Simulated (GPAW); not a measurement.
# BN (P6_3mc): the B K absorption edge

Aim: the dependence of the B K near-edge features of BN (P6_3mc) on volume.

Method: X-ray absorption from dipole matrix elements to empty bands, plane-wave PAW LDA, in GPAW 26.7.0.

This is a report of a sequence of runs, with most program output left out.

The database entry behind the starting cell has ideal inner coordinates that were not refined, so it need not match the best structure at ambient conditions.

### Step 1. Starting point

Symmetry: P6_3mc, No. 186, hexagonal system. Conventional cell: a = 2.536 Å, b = 2.536 Å, c = 4.199 Å, α = 90.00°, β = 90.00°, γ = 120.00°. Nearest to N lie 4 B at 1.56 to 1.57 Å. Nearest to B lie 4 N at 1.56 to 1.57 Å. Farther neighbours and most contacts between anions are not listed.

### Step 2. Ground state of the crystal

The ground state comes first: it tells whether the system has a gap, which decides how the excited electron is treated.

Input file scf.py:

```python
import numpy as np
from ase import Atoms
from ase.parallel import parprint, paropen
from gpaw import GPAW, PW, FermiDirac, Mixer, MixerDif, setup_paths
from gpaw.test import gen
setup_paths.insert(0, '.')
gen('B', name='nch1s', xcname='LDA', corehole=(1, 0, 0), write_xml=True)
from gpaw.mpi import world
world.barrier()

atoms = Atoms('N2B2',
    cell=[[2.536, 0, 0],
     [-1.268, 2.19624042, 0],
     [0, 0, 4.199]],
    scaled_positions=[[0.33333333, 0.66666667, 0.875],
     [0.66666667, 0.33333333, 0.375],
     [0.33333333, 0.66666667, 0.5],
     [0.66666667, 0.33333333, 0]],
    pbc=True)
atoms.calc = calc = GPAW(legacy_gpaw=True, mode=PW(500, force_complex_dtype=True), xc='LDA', setups={2: 'nch1s'},
    kpts={'size': (11, 11, 6), 'gamma': True}, occupations=FermiDirac(0.05),
    charge=0, mixer=Mixer(0.1, 5, 50), maxiter=150,
    convergence={'density': 0.0001, 'eigenstates': 1e-6}, txt='scf.txt')
energy = atoms.get_potential_energy() + calc.get_reference_energy()
ef = calc.get_fermi_level()
out = dict(energy=energy, fermi=ef, forces=atoms.get_forces().tolist())
parprint(f'all-electron energy {energy:.4f} eV, Fermi level {ef:.4f} eV')
ev = np.array([[calc.get_eigenvalues(k, s) for k in range(len(calc.get_ibz_k_points()))] for s in range(calc.get_number_of_spins())])
out['homo'], out['lumo'], out['counts'] = ev[ev < ef].max(), ev[ev > ef].min(), sorted(set((ev < ef).sum((0, 2)).tolist()))
out['filled'] = (ev[:, 0] < ef).sum(1).tolist()
import json
with paropen('out.json', 'w') as f:
    json.dump(out, f)
```

Command:

```bash
$ OMP_NUM_THREADS=1 mpirun -n 4 gpaw python scf.py
```

The job ended after 9.1 s (4 MPI ranks of Arm Neoverse V2, shared host; peak memory 0.17 GiB; 36 s of CPU time).

The mesh shows a gap of 5.11 eV, so the hole is first treated in a charged cell, without the excited electron.

### Step 3. Reference energy of the supercell

The photon energy needs a difference of total energies, so the cell and mesh of the coming hole run are first run without a hole.

Changes to scf.py since step 2:

```diff
@@ -10,13 +10,25 @@
 
-atoms = Atoms('N2B2',
-    cell=[[2.536, 0, 0],
-     [-1.268, 2.19624042, 0],
-     [0, 0, 4.199]],
-    scaled_positions=[[0.33333333, 0.66666667, 0.875],
-     [0.66666667, 0.33333333, 0.375],
-     [0.33333333, 0.66666667, 0.5],
-     [0.66666667, 0.33333333, 0]],
+atoms = Atoms('N8B8',
+    cell=[[-1.268, -2.19624042, -4.199],
+     [1.268, 2.19624042, -4.199],
+     [5.072, 0, 0]],
+    scaled_positions=[[0.22916667, 0.89583333, 0.83333333],
+     [0.72916667, 0.39583333, 0.83333333],
+     [0.22916667, 0.89583333, 0.33333333],
+     [0.72916667, 0.39583333, 0.33333333],
+     [0.64583333, 0.97916667, 0.16666667],
+     [0.14583333, 0.47916667, 0.16666667],
+     [0.64583333, 0.97916667, 0.66666667],
+     [0.14583333, 0.47916667, 0.66666667],
+     [0.41666667, 0.08333333, 0.83333333],
+     [0.91666667, 0.58333333, 0.83333333],
+     [0.41666667, 0.08333333, 0.33333333],
+     [0.91666667, 0.58333333, 0.33333333],
+     [0.83333333, 0.16666667, 0.16666667],
+     [0.33333333, 0.66666667, 0.16666667],
+     [0.83333333, 0.16666667, 0.66666667],
+     [0.33333333, 0.66666667, 0.66666667]],
     pbc=True)
-atoms.calc = calc = GPAW(legacy_gpaw=True, mode=PW(500, force_complex_dtype=True), xc='LDA', setups={2: 'nch1s'},
-    kpts={'size': (11, 11, 6), 'gamma': True}, occupations=FermiDirac(0.05),
+atoms.calc = calc = GPAW(legacy_gpaw=True, mode=PW(500, force_complex_dtype=True), xc='LDA', setups={8: 'nch1s'},
+    kpts={'size': (5, 5, 5), 'gamma': True}, occupations=FermiDirac(0.02),
     charge=0, mixer=Mixer(0.1, 5, 50), maxiter=150,
```

The job ended after 44 s (4 MPI ranks; peak memory 0.29 GiB).

Reference energy: -17218.276 eV with the cores included.

### Step 4. Spectrum with FCH, B atom 3

The holes are 4.9 Å apart. In GPAW the data set carries the hole's charge, so charge=0 means a charged cell and charge=-1 a neutral one. The excited electron is left out and a uniform background balances the charge. After the field has converged, empty bands are computed with the density fixed and the dipole matrix elements are summed.

The absorber has 3 N at 1.56 Å and 1 N at 1.57 Å (tetrahedral, site symmetry 3m).

Input file xas.py:

```python
import numpy as np
from ase import Atoms
from ase.parallel import parprint, paropen
from gpaw import GPAW, PW, FermiDirac, Mixer, MixerDif, setup_paths
from gpaw.test import gen
setup_paths.insert(0, '.')
gen('B', name='fch1s', xcname='LDA', corehole=(1, 0, 1), write_xml=True)
from gpaw.mpi import world
world.barrier()

atoms = Atoms('N8B8',
    cell=[[-1.268, -2.19624042, -4.199],
     [1.268, 2.19624042, -4.199],
     [5.072, 0, 0]],
    scaled_positions=[[0.22916667, 0.89583333, 0.83333333],
     [0.72916667, 0.39583333, 0.83333333],
     [0.22916667, 0.89583333, 0.33333333],
     [0.72916667, 0.39583333, 0.33333333],
     [0.64583333, 0.97916667, 0.16666667],
     [0.14583333, 0.47916667, 0.16666667],
     [0.64583333, 0.97916667, 0.66666667],
     [0.14583333, 0.47916667, 0.66666667],
     [0.41666667, 0.08333333, 0.83333333],
     [0.91666667, 0.58333333, 0.83333333],
     [0.41666667, 0.08333333, 0.33333333],
     [0.91666667, 0.58333333, 0.33333333],
     [0.83333333, 0.16666667, 0.16666667],
     [0.33333333, 0.66666667, 0.16666667],
     [0.83333333, 0.16666667, 0.66666667],
     [0.33333333, 0.66666667, 0.66666667]],
    pbc=True)
atoms.calc = calc = GPAW(legacy_gpaw=True, mode=PW(500, force_complex_dtype=True), xc='LDA', setups={8: 'fch1s'},
    kpts={'size': (5, 5, 5), 'gamma': True}, occupations=FermiDirac(0.02),
    charge=0, mixer=Mixer(0.1, 5, 50), maxiter=150,
    convergence={'density': 0.0001, 'eigenstates': 1e-6}, txt='scf.txt')
energy = atoms.get_potential_energy() + calc.get_reference_energy()
ef = calc.get_fermi_level()
out = dict(energy=energy, fermi=ef, forces=atoms.get_forces().tolist())
parprint(f'all-electron energy {energy:.4f} eV, Fermi level {ef:.4f} eV')
ev = np.array([[calc.get_eigenvalues(k, s) for k in range(len(calc.get_ibz_k_points()))] for s in range(calc.get_number_of_spins())])
out['homo'], out['lumo'], out['counts'] = ev[ev < ef].max(), ev[ev > ef].min(), sorted(set((ev < ef).sum((0, 2)).tolist()))
out['filled'] = (ev[:, 0] < ef).sum(1).tolist()

from ase.units import Ha
from gpaw.xas import dipole_matrix_elements
nb = int(calc.get_number_of_electrons() / 2) + 59
top, nb = nb, nb + 8 + nb // 12
nscf = calc.fixed_density(kpts={'size': (6, 6, 6), 'gamma': True}, nbands=nb,
    convergence={'bands': top, 'eigenstates': 5e-3}, maxiter=60, txt='nscf.txt')
cell = atoms.cell.array
ops = [cell.T @ U.T @ np.linalg.inv(cell.T) for U in nscf.wfs.kd.symmetry.op_scc]
filled = [32]  # bands filled in the ground state, by spin
E = np.arange(-6, 34, 0.1)
fwhm = np.interp(E, [4, 25], [0.9, 3.5])
Y, X, zero, highest = 0, 0, 1e9, 1e9
for spin in range(nscf.get_number_of_spins()):
    wfs = nscf.wfs
    mine = wfs.bd.get_slice()  # this rank's bands
    A = dipole_matrix_elements(wfs.setups[8])
    eps = np.zeros((wfs.kd.nibzkpts, nb))
    d = np.zeros((3, A.shape[1], wfs.kd.nibzkpts, nb), complex)
    for kpt in wfs.kpt_u:
        if kpt.s == spin and 8 in kpt.P_ani:
            eps[kpt.k, mine] = kpt.eps_n * Ha
            d[:, :, kpt.k, mine] = (kpt.weight * wfs.nspins / 2) ** 0.5 * np.inner(A, kpt.P_ani[8])
    world.sum(eps)
    world.sum(d)
    T = np.einsum('amkn,bmkn->abkn', d, d.conj()).real
    T = sum(np.einsum('ai,ijkn,bj->abkn', R, T, R) for R in ops) / len(ops)
    empty = np.ones_like(eps, bool) & (np.arange(nb) >= filled[spin])
    zero, highest = min(zero, eps[empty].min()), min(highest, eps[:, top - 1].min())
    lines = [(eps, T, empty)] if spin == 0 else lines + [(eps, T, empty)]
for eps, T, empty in lines:
    f = np.einsum('aakn->akn', T).reshape(3, -1)
    x = eps.ravel() - zero
    w = np.interp(x, E, fwhm) / 2.35482
    g = np.exp(-0.5 * ((E[:, None] - x) / w) ** 2) / (w * (2 * np.pi) ** 0.5)
    Y = Y + (f * empty.ravel()) @ g.T
    X = X + (f * ~empty.ravel()) @ g.T
out.update(E=E.round(2).tolist(), xas=Y.tolist(), xes=X.tolist(), zero=zero, valid=highest - zero, nk=len(eps), nb=nb)
for i in range(0, len(E), 10):
    parprint(f'{E[i]:7.2f}', *(f'{v:10.3e}' for v in Y[:, i]))
import json
with paropen('out.json', 'w') as f:
    json.dump(out, f)
```

Command:

```bash
$ OMP_NUM_THREADS=1 mpirun -n 4 gpaw python xas.py
```

Wall time 2.6 min (4 MPI ranks); peak memory 0.53 GiB; 10 min of CPU time.

The B K spectrum, B atom 3, full core hole (charged cell) (energy from the lowest empty level; intensity scaled to a mean of 1 over the first 20 eV; polarised curves are means over the symmetry-equivalent atoms):

```csv
E (eV),isotropic,ε ⊥ c,ε ∥ c
-2.00,0.00,0.00,0.00
-1.25,0.00,0.00,0.00
-0.50,0.02,0.03,0.01
0.25,0.88,0.97,0.69
1.00,2.88,3.15,2.35
1.75,3.34,2.74,4.54
2.50,3.04,2.64,3.84
3.25,2.09,2.31,1.65
4.00,1.69,1.75,1.57
4.75,0.95,0.95,0.94
5.50,0.97,1.03,0.86
6.25,0.93,1.10,0.61
7.00,0.82,0.94,0.58
7.75,0.64,0.70,0.53
8.50,0.55,0.58,0.47
9.25,0.56,0.60,0.48
10.00,0.57,0.62,0.47
10.75,0.53,0.58,0.43
11.50,0.41,0.44,0.37
12.25,0.29,0.29,0.30
13.00,0.26,0.25,0.29
13.75,0.35,0.32,0.40
14.50,0.49,0.44,0.59
15.25,0.58,0.52,0.72
16.00,0.59,0.52,0.74
16.75,0.58,0.51,0.74
17.50,0.63,0.56,0.79
18.25,0.72,0.64,0.87
19.00,0.75,0.69,0.86
19.75,0.69,0.66,0.74
20.50,0.58,0.58,0.58
21.25,0.49,0.51,0.44
22.00,0.42,0.46,0.35
```

Main maxima below 21 eV (height): 2.1 eV (3.54), 5.7 eV (0.98) and 18.9 eV (0.75). A K edge sees empty p states; a tetrahedral site has σ* states alone, so there is no π* peak.

The hole costs E(hole) − E(ground) = 180.96 eV, and the lowest empty level of the hole cell on the spectrum's mesh lies at 14.84 eV, which puts the zero at 195.81 eV. One term is added: -5.56 eV, since the hole is spin-paired here and a spin-polarised one costs that much less in the free atom (computed apart). The photon energy is then 190.25 eV. The functional and the charged cell's background leave an error in such absolute values: in the free atom LDA prices this hole 2.2 eV below PBE (computed apart), and PBE is itself good to a few eV.

### Step 5. Reference energy of the supercell

The cell changes for the next run, so it gets a reference energy of its own.

The cell differs from the one that the last finished run ended in (a 4.905 → 4.805 Å, b 4.905 → 4.805 Å, c 5.072 → 4.968 Å).

Changes to scf.py since step 3:

```diff
@@ -11,5 +11,5 @@
 atoms = Atoms('N8B8',
-    cell=[[-1.268, -2.19624042, -4.199],
-     [1.268, 2.19624042, -4.199],
-     [5.072, 0, 0]],
+    cell=[[-1.24211519, -2.15140661, -4.11328207],
+     [1.24211519, 2.15140661, -4.11328207],
+     [4.96846074, 0, 0]],
     scaled_positions=[[0.22916667, 0.89583333, 0.83333333],
```

Command:

```bash
$ OMP_NUM_THREADS=1 mpirun -n 4 gpaw python scf.py
```

Wall time 38 s (4 MPI ranks); peak memory 0.28 GiB.

Reference energy: -17217.993 eV with the cores included.

### Step 6. Spectrum with FCH, B atom 3

Shorter bonds are expected to push antibonding states and scattering resonances up, and longer ones down; the cell is scaled to test that.

Changed against the first core-hole run: volume scale from 1 to 0.94.

Changes to xas.py since step 4:

```diff
@@ -11,5 +11,5 @@
 atoms = Atoms('N8B8',
-    cell=[[-1.268, -2.19624042, -4.199],
-     [1.268, 2.19624042, -4.199],
-     [5.072, 0, 0]],
+    cell=[[-1.24211519, -2.15140661, -4.11328207],
+     [1.24211519, 2.15140661, -4.11328207],
+     [4.96846074, 0, 0]],
     scaled_positions=[[0.22916667, 0.89583333, 0.83333333],
@@ -45,3 +45,3 @@
 from gpaw.xas import dipole_matrix_elements
-nb = int(calc.get_number_of_electrons() / 2) + 59
+nb = int(calc.get_number_of_electrons() / 2) + 55
 top, nb = nb, nb + 8 + nb // 12
```

Command:

```bash
$ OMP_NUM_THREADS=1 mpirun -n 4 gpaw python xas.py
```

Run time: 2.1 min. Hardware: 4 MPI ranks; peak memory 0.5 GiB.

```csv
E (eV),first run,this run
-2.0,0.00,0.00
-1.0,0.00,0.00
0.0,0.34,0.12
1.0,2.88,2.03
2.0,3.53,3.12
3.0,2.20,2.65
4.0,1.69,2.14
5.0,0.90,1.05
6.0,0.96,0.98
7.0,0.82,0.96
8.0,0.59,0.77
9.0,0.55,0.57
10.0,0.57,0.55
11.0,0.50,0.57
12.0,0.33,0.51
13.0,0.26,0.37
14.0,0.40,0.32
15.0,0.56,0.44
16.0,0.59,0.57
17.0,0.59,0.58
18.0,0.69,0.60
19.0,0.75,0.70
20.0,0.65,0.76
21.0,0.52,0.68
```

Against the first run the r.m.s. difference is 21 %. A shift of +0.4 eV leaves 6 %. The highest intensity below 16 eV goes from 2.1 eV (3.54) to 2.4 eV (3.34).

The photon energy of the zero moves by -0.23 eV.

### Step 7. Supercell without a hole, the energy reference

The cell differs from the one that the last finished run ended in (a 4.805 → 4.856 Å, b 4.805 → 4.856 Å, c 4.968 → 5.021 Å).

Changes to scf.py since step 5:

```diff
@@ -11,5 +11,5 @@
 atoms = Atoms('N8B8',
-    cell=[[-1.24211519, -2.15140661, -4.11328207],
-     [1.24211519, 2.15140661, -4.11328207],
-     [4.96846074, 0, 0]],
+    cell=[[-1.25519104, -2.17405466, -4.15658296],
+     [1.25519104, 2.17405466, -4.15658296],
+     [5.02076417, 0, 0]],
     scaled_positions=[[0.22916667, 0.89583333, 0.83333333],
```

Command:

```bash
$ OMP_NUM_THREADS=1 mpirun -n 4 gpaw python scf.py
```

It took 43 s on 4 MPI ranks; peak memory 0.29 GiB; 2.9 min of CPU time.

Reference energy: -17218.266 eV with the cores included.

### Step 8. Spectrum with FCH, B atom 3

Changed against the first core-hole run: volume scale from 1 to 0.97.

Changes to xas.py since step 6:

```diff
@@ -11,5 +11,5 @@
 atoms = Atoms('N8B8',
-    cell=[[-1.24211519, -2.15140661, -4.11328207],
-     [1.24211519, 2.15140661, -4.11328207],
-     [4.96846074, 0, 0]],
+    cell=[[-1.25519104, -2.17405466, -4.15658296],
+     [1.25519104, 2.17405466, -4.15658296],
+     [5.02076417, 0, 0]],
     scaled_positions=[[0.22916667, 0.89583333, 0.83333333],
@@ -45,3 +45,3 @@
 from gpaw.xas import dipole_matrix_elements
-nb = int(calc.get_number_of_electrons() / 2) + 55
+nb = int(calc.get_number_of_electrons() / 2) + 57
 top, nb = nb, nb + 8 + nb // 12
```

Command:

```bash
$ OMP_NUM_THREADS=1 mpirun -n 4 gpaw python xas.py
```

It took 2.4 min on 4 MPI ranks; peak memory 0.52 GiB; 9.8 min of CPU time.

```csv
E (eV),first run,this run
-2.0,0.00,0.00
-1.0,0.00,0.00
0.0,0.34,0.20
1.0,2.88,2.53
2.0,3.53,3.34
3.0,2.20,2.38
4.0,1.69,1.95
5.0,0.90,0.92
6.0,0.96,1.00
7.0,0.82,0.89
8.0,0.59,0.67
9.0,0.55,0.54
10.0,0.57,0.57
11.0,0.50,0.55
12.0,0.33,0.42
13.0,0.26,0.29
14.0,0.40,0.34
15.0,0.56,0.51
16.0,0.59,0.59
17.0,0.59,0.58
18.0,0.69,0.64
19.0,0.75,0.74
20.0,0.65,0.72
21.0,0.52,0.60
22.0,0.42,0.48
```

The scaled spectrum changes by 11 % r.m.s. The highest intensity below 16 eV goes from 2.1 eV (3.54) to 2.2 eV (3.44).

The photon energy of the zero moves by -0.11 eV.

### Step 9. Reference energy of the supercell

The cell differs from the one that the last finished run ended in (a 4.856 → 4.954 Å, b 4.856 → 4.954 Å, c 5.021 → 5.122 Å).

Changes to scf.py since step 7:

```diff
@@ -11,5 +11,5 @@
 atoms = Atoms('N8B8',
-    cell=[[-1.25519104, -2.17405466, -4.15658296],
-     [1.25519104, 2.17405466, -4.15658296],
-     [5.02076417, 0, 0]],
+    cell=[[-1.28055527, -2.21798679, -4.24057696],
+     [1.28055527, 2.21798679, -4.24057696],
+     [5.12222109, 0, 0]],
     scaled_positions=[[0.22916667, 0.89583333, 0.83333333],
```

Command:

```bash
$ OMP_NUM_THREADS=1 mpirun -n 4 gpaw python scf.py
```

Wall time 55 s (4 MPI ranks); peak memory 0.29 GiB; 3.6 min of CPU time.

Reference energy: -17218.078 eV with the cores included.

### Step 10. Spectrum with FCH, B atom 3

Changed against the first core-hole run: volume scale from 1 to 1.03.

Changes to xas.py since step 8:

```diff
@@ -11,5 +11,5 @@
 atoms = Atoms('N8B8',
-    cell=[[-1.25519104, -2.17405466, -4.15658296],
-     [1.25519104, 2.17405466, -4.15658296],
-     [5.02076417, 0, 0]],
+    cell=[[-1.28055527, -2.21798679, -4.24057696],
+     [1.28055527, 2.21798679, -4.24057696],
+     [5.12222109, 0, 0]],
     scaled_positions=[[0.22916667, 0.89583333, 0.83333333],
@@ -45,3 +45,3 @@
 from gpaw.xas import dipole_matrix_elements
-nb = int(calc.get_number_of_electrons() / 2) + 57
+nb = int(calc.get_number_of_electrons() / 2) + 60
 top, nb = nb, nb + 8 + nb // 12
```

Command:

```bash
$ OMP_NUM_THREADS=1 mpirun -n 4 gpaw python xas.py
```

Wall time 2.6 min (4 MPI ranks); peak memory 0.53 GiB; 10 min of CPU time.

```csv
E (eV),first run,this run
-2.0,0.00,0.00
-1.0,0.00,0.00
0.0,0.34,0.59
1.0,2.88,3.08
2.0,3.53,3.64
3.0,2.20,2.10
4.0,1.69,1.45
5.0,0.90,0.93
6.0,0.96,0.91
7.0,0.82,0.74
8.0,0.59,0.56
9.0,0.55,0.57
10.0,0.57,0.56
11.0,0.50,0.41
12.0,0.33,0.25
13.0,0.26,0.27
14.0,0.40,0.47
15.0,0.56,0.60
16.0,0.59,0.59
17.0,0.59,0.63
18.0,0.69,0.73
19.0,0.75,0.72
20.0,0.65,0.57
21.0,0.52,0.45
22.0,0.42,0.38
```

The scaled spectrum changes by 10 % r.m.s. The highest intensity below 16 eV goes from 2.1 eV (3.54) to 1.9 eV (3.66).

The photon energy of the zero moves by +0.10 eV.

### Step 11. Reference energy of the supercell

The cell differs from the one that the last finished run ended in (a 4.954 → 5.002 Å, b 4.954 → 5.002 Å, c 5.122 → 5.171 Å).

Changes to scf.py since step 9:

```diff
@@ -11,5 +11,5 @@
 atoms = Atoms('N8B8',
-    cell=[[-1.28055527, -2.21798679, -4.24057696],
-     [1.28055527, 2.21798679, -4.24057696],
-     [5.12222109, 0, 0]],
+    cell=[[-1.29286906, -2.2393149, -4.28135424],
+     [1.29286906, 2.2393149, -4.28135424],
+     [5.17147624, 0, 0]],
     scaled_positions=[[0.22916667, 0.89583333, 0.83333333],
```

Command:

```bash
$ OMP_NUM_THREADS=1 mpirun -n 4 gpaw python scf.py
```

Elapsed: 51 s, on 4 MPI ranks; peak memory 0.29 GiB; 3.4 min of CPU time.

Reference energy: -17217.723 eV with the cores included.

(Part 1 of 2 ends here.)

[Logs are printed without paths, hosts, clocks, repeated set-up lines and the standing remarks that a program may print on its own settings, such as how far it seeks lower states.]

[Hosts, paths, dates, database ids (printed as entryN), source tags and the programs' standing remarks are cut or masked in the printed files.]

[Lists of maxima count a maximum above −3 eV only where it reaches 4 % of the highest in the window and stands out from its surroundings by 2 % of it (1.5 % where it reaches 55 %); shoulders and weaker maxima are passed over, and of the rest the first, up to two pre-edge ones and the few strongest are named.]
